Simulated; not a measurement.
## TiB2 (P6/mmm): energy less the reference against volume, fitted and tested on a withheld row

System: TiB2 (P6/mmm), 2 B and 1 Ti in the cell. From the study “TiB2 (P6/mmm): zone-centre modes under pressure”.

Method: DFT PBEsol, scalar-relativistic, plane waves, PAW; PAW set soft_1. Settings shared by all rows: cutoff 420 eV. The PAW files were made for PBE; the program adapts parts of them to the functional of the run, but their partial waves stay those of PBE, an approximation that was not tested in this session. Only the zone centre was solved, so an instability at another wavevector cannot show here.

Each row is one cell with its response, relaxed at fixed volume as far as symmetry leaves anything free; energies are extrapolated to zero smearing, and E0 is that at rest; shape and atoms are relaxed in each cell where symmetry leaves them free; all runs use 15×15×16 k points and Methfessel-Paxton smearing of 0.2 eV.

The table, with one value held back:

```csv
volume (Å³/atom),energy less the reference (meV/atom)
7.5324,81.66
7.6998,50.44
7.8672,27.40
8.0346,11.77
8.2019,2.84
8.2856,?
8.3693,0.00
8.5367,2.67
8.7041,10.34
8.8715,22.55
```

Choose a law, fit it, and give the withheld energy less the reference (volume = 8.2856 Å³/atom).

**Law.** Energy against volume follows the Birch–Murnaghan form, which is a polynomial in the Eulerian strain: third order, a cubic in t = (V/8.2856)^(−2/3) − 1. In symbols, E = c0 + c1 t + c2 t² + c3 t³, with energy less the reference in meV/atom.

**Fit.** Least squares on 9 rows gives c0 = 0.69955, c1 = 209.609, c2 = 15684.1 and c3 = -993.661.

```csv
volume (Å³/atom),t,computed,fit,computed − fit
7.5324,0.065599,81.66,81.661,-0.001
7.6998,0.050098,50.44,50.439,0.001
7.8672,0.035148,27.40,27.400,0.000
8.0346,0.02072,11.77,11.767,0.003
8.2019,0.0067918,2.84,2.846,-0.006
8.3693,-0.0066784,0.00,0.000,0.000
8.5367,-0.019707,2.67,2.668,0.002
8.7041,-0.032316,10.34,10.339,0.001
8.8715,-0.044528,22.55,22.551,-0.001
```

The slope vanishes at t = -0.006678, so the minimum lies at V = 8.2856 × (1 + t)^(−3/2) = 8.369 Å³/atom. There B = V d²E/dV² = (4/9)(1 + t)² (d²E/dt²) / V = 264 GPa.

**Prediction.** At volume = 8.2856 Å³/atom, t = 0, so the law predicts 0.700 meV/atom. The computed value is 0.70 meV/atom, within one unit of its last digit of the prediction. The row lies between fitted rows, so this is an interpolation. The miss is of the size of the rounding of the printed values.

Measured cost of this study's runs, whether or not they are used above (PBEsol, TiB2, 3 atoms, cutoff 420 eV), all on 4 threads of AMD EPYC 7B13 (Zen 3), shared host:

| run | k-mesh | runs | wall time |
| --- | --- | --- | --- |
| cell relaxation | 15×15×14 | 1 | 6.7 s |
| cell relaxation | 15×15×16 | 10 | 4 to 7.3 s each |
| DFPT phonons | 15×15×16 | 10 | 19 to 24 s each |

[Logs are printed without paths, hosts, clocks, repeated set-up lines and the standing remarks that a program may print on its own settings, such as how far it seeks lower states.]

[Hosts, paths, dates, database ids (printed as entryN), source tags and the programs' standing remarks are cut or masked in the printed files.]
